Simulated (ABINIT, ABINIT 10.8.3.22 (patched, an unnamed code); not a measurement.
# KF (Pm-3m): changed settings of a GW run in ABINIT

A base run on KF (Pm-3m), then changed inputs.

Main program and level: ABINIT 10.8.3.22 (patched build); LDA and many-body steps on it, plane waves.

### Step 1. The structure

The structure is cubic, space group Pm-3m (No. 221). The conventional cell has a = 3.259 Å, b = 3.259 Å, c = 3.259 Å, α = 90.00°, β = 90.00°, γ = 90.00°. Nearest to K lie 8 F at 2.82 Å. F has 8 K at 2.82 Å nearest. Farther neighbours and most contacts between anions are not listed.

The cell and positions are those that the Materials Project relaxed with its own functionals (PBE, PBE+U or r2SCAN), kept fixed. This is not the form that KF usually takes at ambient conditions.

### Step 2. Screening, 4×4×4 mesh, 40 bands, screening to 114.3 eV

This step: ABINIT 10.8.3.22 (patched build); RPA screening on LDA, plane waves, norm-conserving pseudopotentials.

The RPA dielectric matrix is built and inverted for each q.

Input file run.abi:

```
acell 3*1.0 Angstrom
rprim 
  3.258955000000 0.000000000000 0.000000000000
  0.000000000000 3.258955000000 0.000000000000
  0.000000000000 0.000000000000 3.258955000000
ntypat 2
znucl 19 9
natom 2
typat 1 2
xred 
  0.000000000000 0.000000000000 0.000000000000
  0.500000000000 0.500000000000 0.500000000000
pp_dirpath "pseudos"
pseudos "K.upf, F.upf"
ecut 36
ngkpt 4 4 4
nshiftk 1
shiftk 0 0 0
kptopt 1
chksymbreak 0
istwfk *1
occopt 1
irdwfk 1
optdriver 3
nband 40
ecuteps 4.2
inclvkb 2
awtr 1
symchi 1
indata_prefix "in"
outdata_prefix "out"
tmpdata_prefix "tmp"
```

Run with:

```
abinit run.abi > log
```

The program printed:

```text
.Version 10.8.3.22 of ABINIT. v10.8.2 released Aug 2026.

 Symmetries : space group Pm -3 m (#221); Bravais cP (primitive cubic)
[... echo of the input left out ...]
== DATASET  1 ==================================================================
-   mpi_nproc: 1, omp_nthreads: -1 (-1 if OMP is not activated)

--- !DatasetInfo
iteration_state: {dtset: 1, }
dimensions: {natom: 2, nkpt: 10, mband: 40, nsppol: 1, nspinor: 1, nspden: 1, mpw: 2469, }
cutoff_energies: {ecut:  36.0, pawecutdg:  -1.0, }
electrons: {nelect:   1.60000000E+01, charge:   0.00000000E+00, occopt:   1.00000000E+00, tsmear:   1.00000000E-02, }

 SCREENING: Calculation of the susceptibility and dielectric matrices

 Based on a program developped by R.W. Godby, V. Olevano, G. Onida, and L. Reining.
 Incorporated in ABINIT by V. Olevano, G.-M. Rignanese, and M. Torrent.
.Using double precision arithmetic ; gwpc =  8

[... cell and pseudopotentials left out ...]
--------------------------------------------------------------------------------

 ==== K-mesh for the wavefunctions ====
 Number of points in the irreducible wedge :    10
[... list of points left out ...]
 Together with 48 symmetry operations and time-reversal symmetry
 yields    64 points in the full Brillouin Zone.

 ==== Q-mesh for the screening function ====
 Number of points in the irreducible wedge :    10
[... list of points left out ...]
 Together with 48 symmetry operations and time-reversal symmetry
 yields    64 points in the full Brillouin Zone.

 setmesh: FFT mesh size selected  =    24x   24x   24
          total number of points  =        13824

 vcoul_init : cutoff-mode = AUXILIARY_FUNCTION
 q-points for optical limit:   1
     1)      0.000010    0.000020    0.000030

- screening: taking advantage of time-reversal symmetry
- Maximum band index for partially occupied states nbvw = 8
- Remaining bands to be divided among processors   nbcw = 32
- Number of bands treated by each node ~32

 Number of electrons calculated from density =   16.0000; Expected =   16.0000
 average of density, n =  0.068500
 r_s =    1.5161
 omega_plasma =   25.2464 [eV]

 calculating chi0 at frequencies [eV] :
  1    0.000000E+00    0.000000E+00
  2    0.000000E+00    2.524642E+01

--------------------------------------------------------------------------------
  q-point number  1        q = ( 0.000000, 0.000000, 0.000000) [r.l.u.]
--------------------------------------------------------------------------------
[... chi0 elements left out ...]
 For q-point:  0.000010 0.000020 0.000030
  dielectric constant =   2.0999
  dielectric constant without local fields =   2.2995

  Average fulfillment of the sum rule on Im[epsilon] for q-point    1 :     42.84  [%]
[... wings left out ...]
  q-point number  2        q = ( 0.250000, 0.000000, 0.000000) [r.l.u.]
--------------------------------------------------------------------------------
[... chi0 elements left out ...]
  Average fulfillment of the sum rule on Im[epsilon] for q-point    2 :     59.36  [%]

 [... 8 further q-points ...]
```

It took 13 s on 1 MPI rank of Arm Neoverse V2, shared host; peak memory 0.17 GiB.

This step gave:

| Item | Value |
| --- | --- |
| ε∞ with local fields, on this mesh, along the program's q direction | 2.100 |
| the same without local fields | 2.300 |
| plasma frequency | 25.25 eV |
| plane waves in the screening matrix | 93 |

Local fields lower ε∞ by 9 %. On a Γ-centred mesh this coarse the value itself is usually too large, while a short band sum pulls it down.

### Step 3. Base

The self-energy is evaluated for the states that the input lists, and the levels follow from it, in one-shot runs by the linearised quasiparticle equation.

This step: G0W0 on LDA, plane waves, norm-conserving pseudopotentials.

run.abi, as its differences from that of step 2:

```diff
@@ -23,8 +23,17 @@
 irdwfk 1
-optdriver 3
+optdriver 4
 nband 40
+gwcalctyp 0
+ecutsigx 36
+symsigma 1
+nkptgw 2
+kptgw 
+  0.5000000000 0.5000000000 0.0000000000
+  0.0000000000 0.0000000000 0.0000000000
+bdgw 
+  6 10
+  6 11
 ecuteps 4.2
-inclvkb 2
-awtr 1
-symchi 1
+irdscr 1
+ppmodel 1
 indata_prefix "in"
```

Run with:

```
abinit run.abi > log
```

The program printed:

```text
.Version 10.8.3.22 of ABINIT. v10.8.2 released Aug 2026.

 Symmetries : space group Pm -3 m (#221); Bravais cP (primitive cubic)
[... echo of the input left out ...]
== DATASET  1 ==================================================================
-   mpi_nproc: 1, omp_nthreads: -1 (-1 if OMP is not activated)

--- !DatasetInfo
iteration_state: {dtset: 1, }
dimensions: {natom: 2, nkpt: 10, mband: 40, nsppol: 1, nspinor: 1, nspden: 1, mpw: 2469, }
cutoff_energies: {ecut:  36.0, pawecutdg:  -1.0, }
electrons: {nelect:   1.60000000E+01, charge:   0.00000000E+00, occopt:   1.00000000E+00, tsmear:   1.00000000E-02, }

 SIGMA: Calculation of the GW corrections

 Based on a program developped by R.W. Godby, V. Olevano, G. Onida, and L. Reining.
 Incorporated in ABINIT by V. Olevano, G.-M. Rignanese, and M. Torrent.
.Using double precision arithmetic ; gwpc =  8

[... cell and pseudopotentials left out ...]
--------------------------------------------------------------------------------

 ==== K-mesh for the wavefunctions ====
 Number of points in the irreducible wedge :    10
[... list of points left out ...]
 Together with 48 symmetry operations and time-reversal symmetry
 yields    64 points in the full Brillouin Zone.

 ==== Q-mesh for screening function ====
 Number of points in the irreducible wedge :    10
[... list of points left out ...]
 Together with 48 symmetry operations and time-reversal symmetry
 yields    64 points in the full Brillouin Zone.

 vcoul_init : cutoff-mode = AUXILIARY_FUNCTION
 q-points for optical limit:   1
     1)      0.000010    0.000020    0.000030
 setmesh: FFT mesh size selected  =    36x   36x   36
          total number of points  =        46656

 Number of electrons calculated from density =   16.0000; Expected =   16.0000
 average of density, n =  0.068500
 r_s =    1.5161
 omega_plasma =   25.2464 [eV]

 === KS Band Gaps ===
  >>>> For spin  1
   Minimum direct gap =   5.9874 [eV], located at k-point      :   0.0000  0.0000  0.0000
   Fundamental gap    =   5.9367 [eV], Top of valence bands at :   0.5000  0.5000  0.0000
                                       Bottom of conduction at :   0.0000  0.0000  0.0000
 SIGMA fundamental parameters:
 PLASMON POLE MODEL  1
 number of plane-waves for SigmaX                 2469
 number of plane-waves for SigmaC and W             93
 number of plane-waves for wavefunctions          2469
 number of bands                                    40
 number of independent spin polarizations            1
 number of spinorial components                      1
 number of k-points in IBZ                          10
 number of q-points in IBZ                          10
 number of symmetry operations                      48
 number of k-points in BZ                           64
 number of q-points in BZ                           64
 number of frequencies for dSigma/dE                 9
 frequency step for dSigma/dE [eV]                0.25
 number of omega for Sigma on real axis              0
 max omega for Sigma on real axis  [eV]           0.00
 zcut for avoiding poles [eV]                     0.10

 EPSILON^-1 parameters (SCR file):
 dimension of the eps^-1 matrix on file             93
 dimension of the eps^-1 matrix used                93
 number of plane-waves for wavefunctions          2469
 number of bands                                    40
 number of q-points in IBZ                          10
 number of frequencies                               2
 number of real frequencies                          1
 number of imag frequencies                          1

 matrix elements of self-energy operator (all in [eV])

 Perturbative Calculation

--- !SelfEnergy_ee
iteration_state: {dtset: 1, }
kpoint     : [   0.500,    0.500,    0.000, ]
spin       : 1
KS_gap     :    8.292
QP_gap     :   13.077
Delta_QP_KS:    4.785
data: !SigmaeeData |
     Band     E0 <VxcDFT>   SigX SigC(E0)      Z dSigC/dE  Sig(E)    E-E0       E
        6   0.146 -20.671 -28.402   4.979   0.810  -0.235 -22.900  -2.229  -2.083
        7   0.146 -20.671 -28.402   4.979   0.810  -0.235 -22.900  -2.229  -2.083
        8   0.768 -21.873 -29.688   5.219   0.807  -0.239 -23.968  -2.095  -1.327
        9   9.060 -11.169  -5.336  -2.804   0.888  -0.126  -8.479   2.690  11.750
       10   9.526 -10.662  -4.631  -2.981   0.887  -0.127  -7.956   2.706  12.233

--- !SelfEnergy_ee
iteration_state: {dtset: 1, }
kpoint     : [   0.000,    0.000,    0.000, ]
spin       : 1
KS_gap     :    5.987
QP_gap     :   10.000
Delta_QP_KS:    4.012
data: !SigmaeeData |
     Band     E0 <VxcDFT>   SigX SigC(E0)      Z dSigC/dE  Sig(E)    E-E0       E
        6   0.717 -21.747 -29.513   5.159   0.808  -0.238 -23.853  -2.106  -1.389
        7   0.717 -21.747 -29.513   5.159   0.808  -0.238 -23.853  -2.106  -1.389
        8   0.717 -21.747 -29.513   5.159   0.808  -0.238 -23.853  -2.106  -1.389
        9   6.705 -10.046  -4.987  -2.914   0.889  -0.125  -8.140   1.906   8.611
       10   8.882 -10.760  -4.750  -2.853   0.889  -0.125  -7.955   2.805  11.687
       11   8.882 -10.760  -4.750  -2.853   0.889  -0.125  -7.955   2.805  11.687

== END DATASET(S) ==============================================================
================================================================================

 -outvars: echo values of variables after computation  --------
           etotal      0.0000000000E+00
            nband          40
             nkpt          10
          spgroup         221
 [... the other variables as echoed above ...]

 Calculation completed.
```

Run time: 4.8 s. Hardware: 1 MPI rank; peak memory 0.17 GiB.

This step gave:

- G0W0 gap on the points computed: 9.938 eV
- starting gap on the mesh: 5.937 eV
- k of the valence top: 0.5, 0.5, 0
- k of the conduction bottom: 0, 0, 0
- Z at the valence top: 0.807
- Z at the conduction bottom: 0.889
- least direct G0W0 gap on the computed points: 10 eV

The gap on the mesh goes from 5.94 eV to 9.94 eV, a correction of +4.00 eV.

### Step 4. Contour deformation on a plasmon-pole file

run.abi, as its differences from that of step 3:

```diff
@@ -25,3 +25,3 @@
 nband 40
-gwcalctyp 0
+gwcalctyp 2
 ecutsigx 36
@@ -37,3 +37,2 @@
 irdscr 1
-ppmodel 1
 indata_prefix "in"
```

Run with:

```
abinit run.abi > log
```

The program printed:

```text
.Version 10.8.3.22 of ABINIT. v10.8.2 released Aug 2026.

 Symmetries : space group Pm -3 m (#221); Bravais cP (primitive cubic)
================================================================================
 Values of the parameters that define the memory need of the present run
     intxc =       0    ionmov =       0      iscf =       7    lmnmax =       6
     lnmax =       6     mgfft =      36  mpssoang =       3    mqgrid =    3001
     natom =       2  nloc_mem =       1    nspden =       1   nspinor =       1
    nsppol =       1      nsym =      48    n1xccc =    2501    ntypat =       2
    occopt =       1   xclevel =       1
-    mband =          40        mffmem =           1         mkmem =          10
       mpw =        2469          nfft =       46656          nkpt =          10
================================================================================
  Rough estimation (10% accuracy) of disk space for files :
================================================================================

--------------------------------------------------------------------------------
------------- Echo of variables that govern the present computation ------------
--------------------------------------------------------------------------------
 -outvars: echo values of preprocessed input variables --------
            acell      1.8897261259E+00  1.8897261259E+00  1.8897261259E+00 Bohr

             bdgw           6      10       6      11
      chksymbreak           0
             ecut      3.60000000E+01 Hartree
          ecuteps      4.20000000E+00 Hartree
         ecutsigx      3.60000000E+01 Hartree
          ecutwfn      3.60000000E+01 Hartree
-          fftalg         112
        gwcalctyp           2
           irdscr           1
[...]
1)      0.000010    0.000020    0.000030
 setmesh: FFT mesh size selected  =    36x   36x   36
          total number of points  =        46656

 Number of electrons calculated from density =   16.0000; Expected =   16.0000
 average of density, n =  0.068500
 r_s =    1.5161
 omega_plasma =   25.2464 [eV]

 === KS Band Gaps ===
  >>>> For spin  1
   Minimum direct gap =   5.9874 [eV], located at k-point      :   0.0000  0.0000  0.0000
   Fundamental gap    =   5.9367 [eV], Top of valence bands at :   0.5000  0.5000  0.0000
                                       Bottom of conduction at :   0.0000  0.0000  0.0000
 SIGMA fundamental parameters:
 CONTOUR DEFORMATION
 number of plane-waves for SigmaX                 2469
 number of plane-waves for SigmaC and W             93
 number of plane-waves for wavefunctions          2469
 number of bands                                    40
 number of independent spin polarizations            1
 number of spinorial components                      1
 number of k-points in IBZ                          10
 number of q-points in IBZ                          10
 number of symmetry operations                      48
 number of k-points in BZ                           64
 number of q-points in BZ                           64
 number of frequencies for dSigma/dE                 9
 frequency step for dSigma/dE [eV]                0.25
 number of omega for Sigma on real axis              0
 max omega for Sigma on real axis  [eV]           0.00
 zcut for avoiding poles [eV]                     0.10

 EPSILON^-1 parameters (SCR file):
 dimension of the eps^-1 matrix on file             93
 dimension of the eps^-1 matrix used                93
 number of plane-waves for wavefunctions          2469
 number of bands                                    40
 number of q-points in IBZ                          10
 number of frequencies                               2
 number of real frequencies                          1
 number of imag frequencies                          1

 matrix elements of self-energy operator (all in [eV])

 Perturbative Calculation

--- !ERROR
message: |
    Fatal error

--- from the log ---
Fatal error
```

Elapsed: 2.2 s, on 1 MPI rank; peak memory 0.16 GiB.

The run stopped with an error after 2.2 s.

The fault put into this input: contour deformation on a plasmon-pole file.

### Step 5. Side by side

Times are wall times on 1 MPI rank of Arm Neoverse V2, shared host, good to a factor of about two. A run's time includes the screening step that it read.

```
 run   mesh  bands  screening cutoff (eV)  DFT gap (eV)  gap on the mesh (eV)  direct (eV)  ε∞ used  time
base  4×4×4     40                  114.3         5.937                 9.938       10.000     2.10  18 s
```

### Step 6. Summary of results

```
base         : 9.938 eV
known limits : not at the basis limit; coarse k mesh
```

In words: Bands and cutoff are finite, so the gap is not at the basis limit. The miss can reach some tenths of an eV and take either sign; the mesh is an error of its own. In the G0W0 run levels were corrected at 2 k points alone, so a gap called «on the mesh» is the least over those, and an edge elsewhere would be missed. The 4×4×4 mesh is coarse for this cell, which bears on the long-range parts of exchange and screening.

[Paths, hosts, dates, memory and timing lines, banners, echoed tables and standing remarks are left out of the program output.]

[Logs are printed without paths, hosts, clocks, repeated set-up lines and the standing remarks that a program may print on its own settings, such as how far it seeks lower states.]

[Runs of the session that timed out or met a known fault of the program may be left out.]

[Hosts, paths, dates, database ids (printed as entryN), source tags and the programs' standing remarks are cut or masked in the printed files.]

[G0W0 gaps are taken among the corrected bands and points alone; a level outside them can change the order at an edge.]

[Where the unnamed code stands beside ABINIT at settings called matched, ABINIT's density can come from a denser mesh and the files from another edition; pairs whose starting gaps differed by over 0.03 eV were left out, so agreement reads better than it is.]
